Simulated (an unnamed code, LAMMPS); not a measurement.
## Zn2+ PF6- in dimethyl carbonate and dimethyl sulfoxide at 300 K (135 atoms): cost and accuracy of settings

One fixed geometry of Zn2+ PF6- in dimethyl carbonate and dimethyl sulfoxide at 300 K (135 atoms) is solved on a ladder of settings. A setting counts as converged where the r.m.s. difference of forces stays under 1 % of the r.m.s. force.

Main program and level: unnamed code; Kohn-Sham DFT, PBE+D3(BJ), PAW (set soft_2), plane waves.

## Step 1: The starting structure

The cell holds 135 atoms: 27 C, 21 O, 66 H, 6 S, 2 P, 12 F and 1 Zn. Cell: a = 11.755 Å, b = 11.755 Å, c = 11.755 Å, α = 90.0°, β = 90.0°, γ = 90.0°. 5 dimethyl carbonate, 6 dimethyl sulfoxide, 1 Zn2+, 2 PF6- placed at random, at 1.3 g/cm³; overlaps pushed apart, then 10 ps at 550 K with stiff harmonic cages for PF6 and BF4 with UFF radii; divalent ions of Li, Roberts, Chakravorty and Merz (J. Chem. Theory Comput. 9, 2733 (2013)); MMFF94 bonds, angles, torsions, charges and radii (Halgren, J. Comput. Chem. 17, 490 (1996)) in harmonic and 12-6 forms; charges of ions scaled by 0.8. Snapshot after 30 ps at 300 K and fixed volume.

What the set-up can't give: The network of contacts between molecules at the start is that of the classical potential that made the cell, and needn't be the one that DFT or experiment would give. The density was typed from a rule of thumb and may lie off the real one at this temperature. Only the Γ point is sampled in the main run, in a cell whose shortest periodic width is 12 Å.

## Step 2: The classical run that made the cell

A classical potential makes the cell.

This step: classical MD, stiff harmonic cages for PF6 and BF4 with UFF radii; divalent ions of Li, Roberts, Chakravorty and Merz (J. Chem. Theory Comput. 9, 2733 (2013)); MMFF94 bonds, angles, torsions, charges and radii (Halgren, J. Comput. Chem. 17, 490 (1996)) in harmonic and 12-6 forms; charges of ions scaled by 0.8 (LAMMPS 22 Jul 2025 - Update 4).

Input file in.lmp:

```
# Zn2+ PF6- in dimethyl carbonate and dimethyl sulfoxide
units real
atom_style full
boundary p p p
bond_style harmonic
angle_style harmonic
dihedral_style opls
improper_style harmonic
special_bonds lj 0 0 0.5 coul 0 0 0.75
read_data data.lmp
neigh_modify delay 0 every 1 check yes one 4000
comm_modify cutoff 12.0
timestep 0.5
thermo_style custom step time temp pe press density
thermo_modify norm yes
# push overlapping molecules apart
pair_style soft 2.6
pair_coeff * * 0.0
variable a equal ramp(1,60)
fix ad all adapt 1 pair soft a * * v_a
velocity all create 550 484314 mom yes dist gaussian
fix lim all nve/limit 0.03
fix lan all langevin 550 550 50 484315 zero yes
thermo 1000
run 3000 post no
unfix ad
pair_style lj/cut/coul/long 9.0
pair_modify mix arithmetic tail yes
pair_coeff 1 1 0.0678 3.3680   # C
pair_coeff 2 2 0.0763 3.0430   # O
pair_coeff 3 3 0.0678 3.4070   # C
pair_coeff 4 4 0.0763 2.9870   # O
pair_coeff 5 5 0.0216 2.5400   # H
pair_coeff 6 6 0.2681 3.6400   # S
# [... 21 lines left out ...]
compute msd all msd com yes
thermo 7500
fix md all nvt temp 300 300 100
run 30000 post no
print "== T300: mean square displacement over the hold $(c_msd[4]:%.2f) A^2"
unfix md
uncompute msd
write_dump all custom T300.dump id type xs ys zs modify sort id
```

The run is started by

```bash
> lmp -in in.lmp -log none -nocite
```

Numbers of over 12 decimals in the logs are rounded to 6 here.

The log of the run:

```text
LAMMPS (22 Jul 2025 - Update 4)
Reading data file ...
  orthogonal box = (0 0 0) to (11.7547 11.7547 11.7547)
  135 atoms
  orthogonal box = (0 0 0) to (11.7547 11.7547 11.7547)
  145 bonds
  175 angles
  122 dihedrals
  5 impropers
WARNING: Bond/angle/dihedral extent > half of periodic box length
   Step          Time           Temp          PotEng         Press         Density
         0   0              550            0.29835919     7064.4548      1.3030013
      1000   500            529.71692      1.8567408      16008.674      1.3030013
      2000   1000           522.47717      1.4399824      24070.073      1.3030013
      3000   1500           462.92967      1.5061994      19177.066      1.3030013
WARNING: Bond/angle/dihedral extent > half of periodic box length
PPPM initialization ...
  G vector (1/distance) = 0.28177634
  grid = 6 6 6
  estimated relative force accuracy = 5.2185602e-05
WARNING: Bond/angle/dihedral extent > half of periodic box length
   Step          Time           Temp          PotEng         Press         Density
      3000   1500           462.92967     -0.96934793     14105.384      1.3030013
[... 17 lines left out ...]
WARNING: Bond/angle/dihedral extent > half of periodic box length
   Step          Time           Temp          PotEng         Press         Density
      2000   1000           546.02634     -3.1052125      12266.412      1.3030013
[... 5 lines left out ...]
WARNING: Bond/angle/dihedral extent > half of periodic box length
WARNING: Bond/angle/dihedral extent > half of periodic box length
   Step          Time           Temp          PotEng         Press         Density
[... 4 lines left out ...]
WARNING: Bond/angle/dihedral extent > half of periodic box length
WARNING: Bond/angle/dihedral extent > half of periodic box length
   Step          Time           Temp          PotEng         Press         Density
[... 2 lines left out ...]
     30000   29000          318.2807      -4.4044986      5051.1916      1.3030013
     37500   36500          280.88669     -4.4135162      771.21422      1.3030013
     45000   44000          336.28567     -4.5563603      4480.6758      1.3030013
     47000   46000          317.31551     -4.4119507      11491.669      1.3030013
WARNING: Bond/angle/dihedral extent > half of periodic box length
== T300: mean square displacement over the hold 6.88 A^2
```

The input also reads data.lmp (atoms, bonds and types; not printed here).

## Step 3: Plane-wave single point

The first run fixes the reference, at a cutoff of 420 eV.

Input file input.yaml:

```yaml
crystal:
  lattice:
    - [11.7547, 0.0, 0.0]
    - [0.0, 11.7547, 0.0]
    - [0.0, 0.0, 11.7547]
  atoms:
    - { symbol: C, position: [0.41332, 0.33491, 0.13318] }
    - { symbol: O, position: [0.37687, 0.41001, 0.22101] }
    - { symbol: C, position: [0.45737, 0.48231, 0.26048] }
    - { symbol: O, position: [0.55131, 0.4925, 0.22117] }
    - { symbol: O, position: [0.41682, 0.53954, 0.34612] }
    - { symbol: C, position: [0.48987, 0.61645, 0.39584] }
    - { symbol: H, position: [0.47662, 0.2779, 0.16524] }
    - { symbol: H, position: [0.44885, 0.38157, 0.05799] }
    - { symbol: H, position: [0.33263, 0.29162, 0.11372] }
    - { symbol: H, position: [0.45495, 0.70207, 0.39652] }
    - { symbol: H, position: [0.49913, 0.59179, 0.47899] }
    - { symbol: H, position: [0.57199, 0.62247, 0.35038] }
    - { symbol: C, position: [0.84379, 0.66436, 0.84255] }
    - { symbol: O, position: [0.90513, 0.5696, 0.8875] }
    - { symbol: C, position: [0.96487, 0.50811, 0.80413] }
    - { symbol: O, position: [0.96954, 0.52646, 0.70499] }
    - { symbol: O, position: [0.02709, 0.42825, 0.86196] }
    - { symbol: C, position: [0.08283, 0.35166, 0.78273] }
    - { symbol: H, position: [0.8521, 0.67479, 0.74985] }
    - { symbol: H, position: [0.86914, 0.7392, 0.88829] }
    - { symbol: H, position: [0.75135, 0.65147, 0.86309] }
    - { symbol: H, position: [0.11975, 0.28241, 0.83352] }
    - { symbol: H, position: [0.02344, 0.32047, 0.72168] }
    - { symbol: H, position: [0.1553, 0.39448, 0.74304] }
    - { symbol: C, position: [0.51859, 0.92585, 0.76608] }
    - { symbol: O, position: [0.59953, 0.98989, 0.7063] }
    - { symbol: C, position: [0.57672, 0.9983, 0.59231] }
    - { symbol: O, position: [0.49397, 0.9616, 0.53917] }
    - { symbol: O, position: [0.66914, 0.05123, 0.5529] }
    - { symbol: C, position: [0.65533, 0.0758, 0.43665] }
    - { symbol: H, position: [0.43358, 0.96016, 0.78024] }
    - { symbol: H, position: [0.54222, 0.90547, 0.85351] }
    [... 97 atom lines left out ...]
    - { symbol: F, position: [0.01965, 0.0614, 0.87413] }
    - { symbol: F, position: [0.98836, 0.101, 0.05839] }
    - { symbol: F, position: [0.90299, 0.944, 0.96987] }
    - { symbol: F, position: [0.02979, 0.91374, 0.10488] }
    - { symbol: F, position: [0.09217, 0.88974, 0.92782] }
    - { symbol: Zn, position: [0.07551, 0.81924, 0.26634] }
kpoints:
  mp_grid: { grid: [1, 1, 1] }
hamiltonian:
  xc: pbe
  dispersion: d3bj
scf:
  occupations: { method: fermi_dirac, width: 0.025 }
output:
  forces: true
  stress: true
  populations: intrinsic
  dos:
    method: { smearing: { sigma: 0.08 } }
    de: 0.1
    projected: { site_lists: { C: [C], F: [F], H: [H], O: [O], P: [P] } }
  eigenvalues: true
  write_density: true
  write_potential: true
  volumetric_format: npy
  elf: true
```

The run is started by

```bash
> dft run input.yaml --threads 8 --pin off --max-ram 15872MiB --backend cpu --events-out ev --progress --plain --runs-dir out
```

The log of the run:

```text
Engine: dft, x86_64-unknown-linux-gnu
Pseudopotentials: kind: paw
Pseudopotential: C, paw, valence charge 4, recommended cutoff 420 eV (normal), C.paw
Pseudopotential: O, paw, valence charge 6, recommended cutoff 420 eV (normal), O.paw
Pseudopotential: H, paw, valence charge 1, recommended cutoff 420 eV (normal), H.paw
Pseudopotential: S, paw, valence charge 6, recommended cutoff 420 eV (normal), S.paw
Pseudopotential: P, paw, valence charge 5, recommended cutoff 420 eV (normal), P.paw
Pseudopotential: F, paw, valence charge 7, recommended cutoff 420 eV (normal), F.paw
Pseudopotential: Zn, paw, valence charge 12, recommended cutoff 420 eV (normal), Zn.paw
Functional definition: PBE
  parameter kappa = 0.804
  parameter beta = 0.066725
  exchange = pbe_x(kappa = kappa, mu = beta*pi^2/3)
  correlation = pbe_c(beta = beta)
Crystal: 135 atoms, lattice volume = 1624.182 Å³
Basis set: ecut = 420 eV, 31559 PW (Γ), exchange–correlation on 160×160×160 points (8 copies of the dense FFT grid, shifted against one another)
Bands: 356, of which v1, the nominal top of the filled ones, is band 221 counted from 1 (220 counted from 0)
Symmetry: 1 space group operations
Space group: P1 (ITA 1), of the structure as read, at distance tolerance 1.2e-4 Å
k-points: 1
Non-local potential: C, projectors of the file, l = 0: 2, l = 1: 2, l = 2: 1
Non-local potential: O, projectors of the file, l = 0: 2, l = 1: 2, l = 2: 1
Non-local potential: H, projectors of the file, l = 0: 2, l = 1: 1
Non-local potential: S, projectors of the file, l = 0: 2, l = 1: 2, l = 2: 2
Non-local potential: P, projectors of the file, l = 0: 2, l = 1: 2, l = 2: 2
Non-local potential: F, projectors of the file, l = 0: 2, l = 1: 2, l = 2: 1
Non-local potential: Zn, projectors of the file, l = 0: 2, l = 1: 2, l = 2: 3, l = 3: 1
PAW form: soft (Blöchl's): semilocal exchange-correlation on the pseudo side does not see the compensation charge
PAW one-centre angular grid: C, 110 points (default); XC on 64 Gauss nodes
PAW one-centre angular grid: O, 110 points (default); XC on 64 Gauss nodes
PAW one-centre angular grid: H, 110 points (default); XC on 64 Gauss nodes
PAW one-centre angular grid: S, 110 points (default); XC on 64 Gauss nodes
PAW one-centre angular grid: P, 110 points (default); XC on 64 Gauss nodes
PAW one-centre angular grid: F, 110 points (default); XC on 64 Gauss nodes
PAW one-centre angular grid: Zn, 590 points (default); XC on 64 Gauss nodes
Initial density: superposition of atomic densities (neutral atoms: chi_scale 0, normalization atom), corrected by the library's trained network
Initial wavefunctions: pseudopotential atomic-orbital guess
Functional: x = pbe(κ = 0.804, μ = 0.219515), c = pbe(β = 0.066725)
SCF iter   1: F=—  HF=-39685.622128 eV  |F-HF|=—  |Δ(HF+E_count)|=         —  Δρ=5.74e-3  dr2=7.45e-1  ethr=1.77e-3  ⟨swp⟩=7.0  Hψ=1858  notcnv=0  defer=48
preconditioner: auto → Resta (q_TF=auto, 2.196 Å⁻¹)  ε∞=2.5  [insulator: Δε(μ)=4.432 eV  Ē_g=15.354 eV  σ=0.025 eV  W_gap=1.00  n_scr=256 (ndim 8)  ℏωp=18.8 eV  f_vac=0.290  D(μ)=0.00/eV (n_scr^D=0)  ε∞_Penn≈2.5]
SCF iter   2: F=—  HF=-39685.466306 eV  |F-HF|=—  |Δ(HF+E_count)|=   1.56e-1  Δρ=3.18e-3  dr2=1.66e-1  ethr=1.69e-4  ⟨swp⟩=3.0  Hψ=614  notcnv=0  defer=130
SCF iter   3: F=—  HF=-39685.445338 eV  |F-HF|=—  |Δ(HF+E_count)|=   2.10e-2  Δρ=1.39e-3  dr2=5.76e-2  ethr=3.75e-5  ⟨swp⟩=2.0  Hψ=429  notcnv=0  defer=130
SCF iter   4: F=—  HF=-39685.435079 eV  |F-HF|=—  |Δ(HF+E_count)|=   1.03e-2  Δρ=4.86e-4  dr2=6.17e-3  ethr=1.30e-5  ⟨swp⟩=3.0  Hψ=422  notcnv=0  defer=130
SCF iter   5: F=—  HF=-39685.433816 eV  |F-HF|=—  |Δ(HF+E_count)|=   1.26e-3  Δρ=2.52e-4  dr2=1.14e-3  ethr=1.40e-6  ⟨swp⟩=2.0  Hψ=604  notcnv=0  defer=130
SCF iter   6: F=—  HF=-39685.433655 eV  |F-HF|=—  |Δ(HF+E_count)|=   1.60e-4  Δρ=1.30e-4  dr2=2.58e-4  ethr=2.57e-7  ⟨swp⟩=2.0  Hψ=447  notcnv=0  defer=130
SCF iter   7: F=—  HF=-39685.433611 eV  |F-HF|=—  |Δ(HF+E_count)|=   4.41e-5  Δρ=4.67e-5  dr2=3.41e-5  ethr=5.84e-8  ⟨swp⟩=3.0  Hψ=436  notcnv=0  defer=130
SCF iter   8: F=—  HF=-39685.434011 eV  |F-HF|=—  |Δ(HF+E_count)|=   4.00e-4  Δρ=2.06e-5  dr2=6.18e-6  ethr=7.72e-9  ⟨swp⟩=3.0  Hψ=458  notcnv=0  defer=130
SCF iter   9: F=—  HF=-39685.434011 eV  |F-HF|=—  |Δ(HF+E_count)|=   3.87e-7  Δρ=6.69e-6  dr2=7.50e-7  ethr=1.40e-9  ⟨swp⟩=3.0  Hψ=448  notcnv=0  defer=130
SCF iter  10: F=—  HF=-39685.434011 eV  |F-HF|=—  |Δ(HF+E_count)|=   8.31e-8  Δρ=3.15e-6  dr2=1.63e-7  ethr=1.70e-10  ⟨swp⟩=3.0  Hψ=450  notcnv=0  defer=130
SCF iter  11: F=-39685.434011 eV  HF=-39685.434011 eV  |F-HF|=1.75e-8  |Δ(HF+E_count)|=   9.59e-9  Δρ=1.34e-6  dr2=2.80e-8  ethr=2.26e-11  ⟨swp⟩=24.0  Hψ=3638  notcnv=0
SCF 1 converged in 11 iterations: F = -39685.434011 eV  dr2 = 2.80e-8
  greatest PAW one-centre occupation: 0.990 electrons in one spin orbital (limit 2), on the Zn atom at site 134 (counted from 0), in its partial waves of l = 2
WARN: The input density's exchange-correlation potential varies sharply where the density is thin. Do not read a vacuum level from v_tot or v_xc, or from such a field of the output density. On a cell that repeats whose density bears no net charge and no dipole along the vacuum's axis use v_es (v_loc + v_h of the components); [...]
SCF converged after 11 iterations
Free energy (F): -39685.434011 eV
Harris-Foulkes:  -39685.434011 eV  (|F-HF|=1.75e-8)
Internal energy: -39685.434011 eV  (E = F + TS)
E sigma→0 (E₀):  -39685.434011 eV
Fermi energy:    1.830314 eV
--- Per-component energies (eV) ---
  E_band       = -3760.970222
  E_kinetic    = 10523.159329
  E_local      = -44634.259136  (includes V_loc(G=0)·N_el)
  E_nonlocal   = 3594.174757
  E_hartree    = 17633.167232
  E_xc         = -5236.745423
  E_vxc        = -6268.200053  (∫ρ·V_xc dr)
  E_paw        = -15033.518455  (= ΣΔE_a)
  E_vpaw       = -2242.168432  (= ΣTr[D̂ρ^β])
  E_aug_tail   = -0.014095  (compensation charges beyond the density's cutoff)
  E_ewald      = -6524.394381
  E_disp       = -7.003838  (pairwise vdW)
  E_smearing   = -0.000000  (= −TS)
  E_closure    = 0.000000  (closes the sum)
  Σ components = -39685.434011   (vs F -39685.434011, Δ=0.00e0)
--- Forces (eV/Å), atoms counted from 1 ---
  atom   1  C     -0.55330138     0.53779175    -0.98710589
  atom   2  O     -0.10109269     0.75742268     0.88018463
  atom   3  C     -0.13727754    -0.96352182    -1.39829606
  atom   4  O      1.09828893    -0.17924449    -0.66281388
  atom   5  O     -2.18367252    -0.35977702     0.25196413
  atom   6  C      1.40488181     2.18609550    -1.23599493
  atom   7  H      0.55765771    -0.77657866     0.20583456
  atom   8  H     -0.39654587    -0.22636723     0.53360840
  atom   9  H      0.39713236    -0.24231465    -0.36933072
  atom  10  H     -0.48907779     0.20657411    -0.12373434
  atom  11  H      0.58228866    -0.62914123     2.67567673
  atom  12  H     -0.32716969    -0.19533464     0.22907037
  atom  13  C     -1.84002121    -0.09243105     0.17225572
  atom  14  O      1.09355833    -1.14994281    -1.55759332
[...]
atom 134  F     -0.16182697    -1.87479874    -0.70916209
  atom 135  Zn    -0.74701578     0.45980057    -0.42895299
  max |Σ_I F_I| component: 1.30e-4 eV/Å
--- Stress (GPa, compression-positive) ---
        2.771955      -0.146594       0.307699
       -0.146594       3.349871       0.131976
        0.307698       0.131975       3.496983
  P = ⅓ Tr σ = 3.2063 GPa (32.063 kbar)
--- Band table (eV) ---
  k-point 0: bands = ["-26.2459", "-26.0689", "-24.4975", "-24.4424", [... 340 levels ...], "10.5262", "10.6077", "10.6515", "10.6610", "10.6854", "10.7343", "10.7839", "10.8456", "10.8901", "10.9451", "10.9821", "11.0062"]
--- intrinsic populations: 135 sites ---
  site symbol       q [e]
     0      C      4.3254
     1      O      6.3505
     2      C      3.3506
[...]
134     Zn     10.4201
  spilling = 0.000000 (of n_electrons = 442.000000)
```

It took 10 s on 8 threads of Intel Xeon at 2.60GHz (Ice Lake), shared host; peak memory 2.2 GiB; 71 s of CPU time.

The program notes that the exchange-correlation potential is rough where the density is thin.

Numbers from this run:

| Property | Result |
| --- | --- |
| free energy | -39685.4340 eV |
| free energy per atom | -293.9662 eV/atom |
| SCF cycles | 11 |
| pressure | 3.206 GPa |
| r.m.s. force component | 0.9301 eV/Å |
| longest force | 5.189 eV/Å |
| Fermi energy | 1.83 eV |
| gap (highest filled to lowest empty level) | 3.941 eV |

The r.m.s. force component of 0.93 eV/Å and the pressure of 3.2 GPa set the scale for the differences below.

## Step 4: Cutoff 300 eV

The basis is cut, and this run measures the price in accuracy. It goes from 420 to 300 eV.

Edit input.yaml of step 3 so:

```diff
@@ -17,3 +17,3 @@
   stress: true
-  populations: intrinsic
+  populations: true
   dos:
@@ -23,5 +23,3 @@
   eigenvalues: true
-  write_density: true
-  write_potential: true
-  volumetric_format: npy
-  elf: true
+basis:
+  ecutwfc: "300 eV"
```

The log of the run:

```text
Warning: basis.ecutwfc = 300 eV is below the records' recommended 420 eV, and the density's cutoff is lower with it unless basis.ecutrho_ratio is high enough to keep the records' density cutoff: compare with a run at a higher cutoff
[...]
Crystal: 135 atoms, lattice volume = 1624.182 Å³
Basis set: ecut = 300 eV, 19213 PW (Γ), exchange–correlation on 144×144×144 points (8 copies of the dense FFT grid, shifted against one another)
Bands: 356, of which v1, the nominal top of the filled ones, is band 221 counted from 1 (220 counted from 0)
Symmetry: 1 space group operations
[...]
k-points: 1
[...]
SCF iter   1: F=—  HF=-39662.474541 eV  |F-HF|=—  |Δ(HF+E_count)|=         —  Δρ=1.51e-2  dr2=1.32e0  ethr=1.77e-3  ⟨swp⟩=7.0  Hψ=1855  notcnv=0  defer=90
[...]
SCF iter  11: F=-39662.279287 eV  HF=-39662.279287 eV  |F-HF|=1.90e-8  |Δ(HF+E_count)|=   1.57e-8  Δρ=1.38e-6  dr2=3.35e-8  ethr=2.26e-11  ⟨swp⟩=19.0  Hψ=2798  notcnv=0
SCF 1 converged in 11 iterations: F = -39662.279287 eV  dr2 = 3.35e-8
[...]
SCF converged after 11 iterations
Free energy (F): -39662.279287 eV
[...]
Internal energy: -39662.279287 eV  (E = F + TS)
E sigma→0 (E₀):  -39662.279287 eV
Fermi energy:    1.837081 eV
[...]
--- Forces (eV/Å), atoms counted from 1 ---
  atom   1  C     -0.49641393     0.44093928    -1.06635981
  atom   2  O     -0.43273702     0.69453309     0.95166809
  atom   3  C      0.04465652    -0.94313941    -1.46975903
  atom   4  O      1.30615868    -0.14777054    -0.74233024
  atom   5  O     -2.49297118    -0.39080827     0.37750483
  atom   6  C      1.50965371     2.28031438    -1.11289157
  atom   7  H      0.63428121    -0.84486142     0.24070953
  atom   8  H     -0.34607576    -0.16415544     0.42743659
  atom   9  H      0.29325873    -0.29044629    -0.38728480
  atom  10  H     -0.52953033     0.30624315    -0.12265853
  atom  11  H      0.57990018    -0.64936765     2.72534198
  atom  12  H     -0.22228505    -0.18271079     0.17225083
  atom  13  C     -1.86327599    -0.00865146     0.11864128
  atom  14  O      1.07625224    -1.17940908    -1.23740241
[...]
atom 134  F     -0.06356525    -1.98690563    -0.77514748
  atom 135  Zn    -0.86698557     0.45630813    -0.40877231
  max |Σ_I F_I| component: 1.00e-4 eV/Å
--- Stress (GPa, compression-positive) ---
        3.491644      -0.172709       0.292672
       -0.172709       3.884775       0.177144
        0.292672       0.177143       4.167968
  P = ⅓ Tr σ = 3.8481 GPa (38.481 kbar)
--- Band table (eV) ---
[...]
--- Löwdin populations: 135 sites ---
  site symbol       q [e]
     0      C      4.2392
     1      O      6.2984
     2      C      3.2884
[...]
134     Zn     10.3947
  spilling = 0.014262 (of n_electrons = 442.000000)
```

It took 7.3 s on 8 threads; peak memory 1.5 GiB.

The program notes that the cutoff lies under the one recommended for these potentials.

Forces differ from the reference by 89 meV/Å r.m.s., 9.6 % of their size, far over a tolerance of 1 %; the energy by +172 meV/atom, the pressure by +0.64 GPa and the gap by +0.0051 eV. The setting is coarser than the default on purpose.

(Part 1 of 3 ends here.)

[Logs are printed without paths, hosts, clocks, repeated set-up lines and the standing remarks that a program may print on its own settings, such as how far it seeks lower states.]

[Hosts, paths, dates, database ids (printed as entryN), source tags and the programs' standing remarks are cut or masked in the printed files.]

[The MMFF94 radii named for the starting cell were scaled by 0.96; in molecules described by MMFF94, hydrogen bound to N, O or S took a small fixed 12-6 site in their place.]
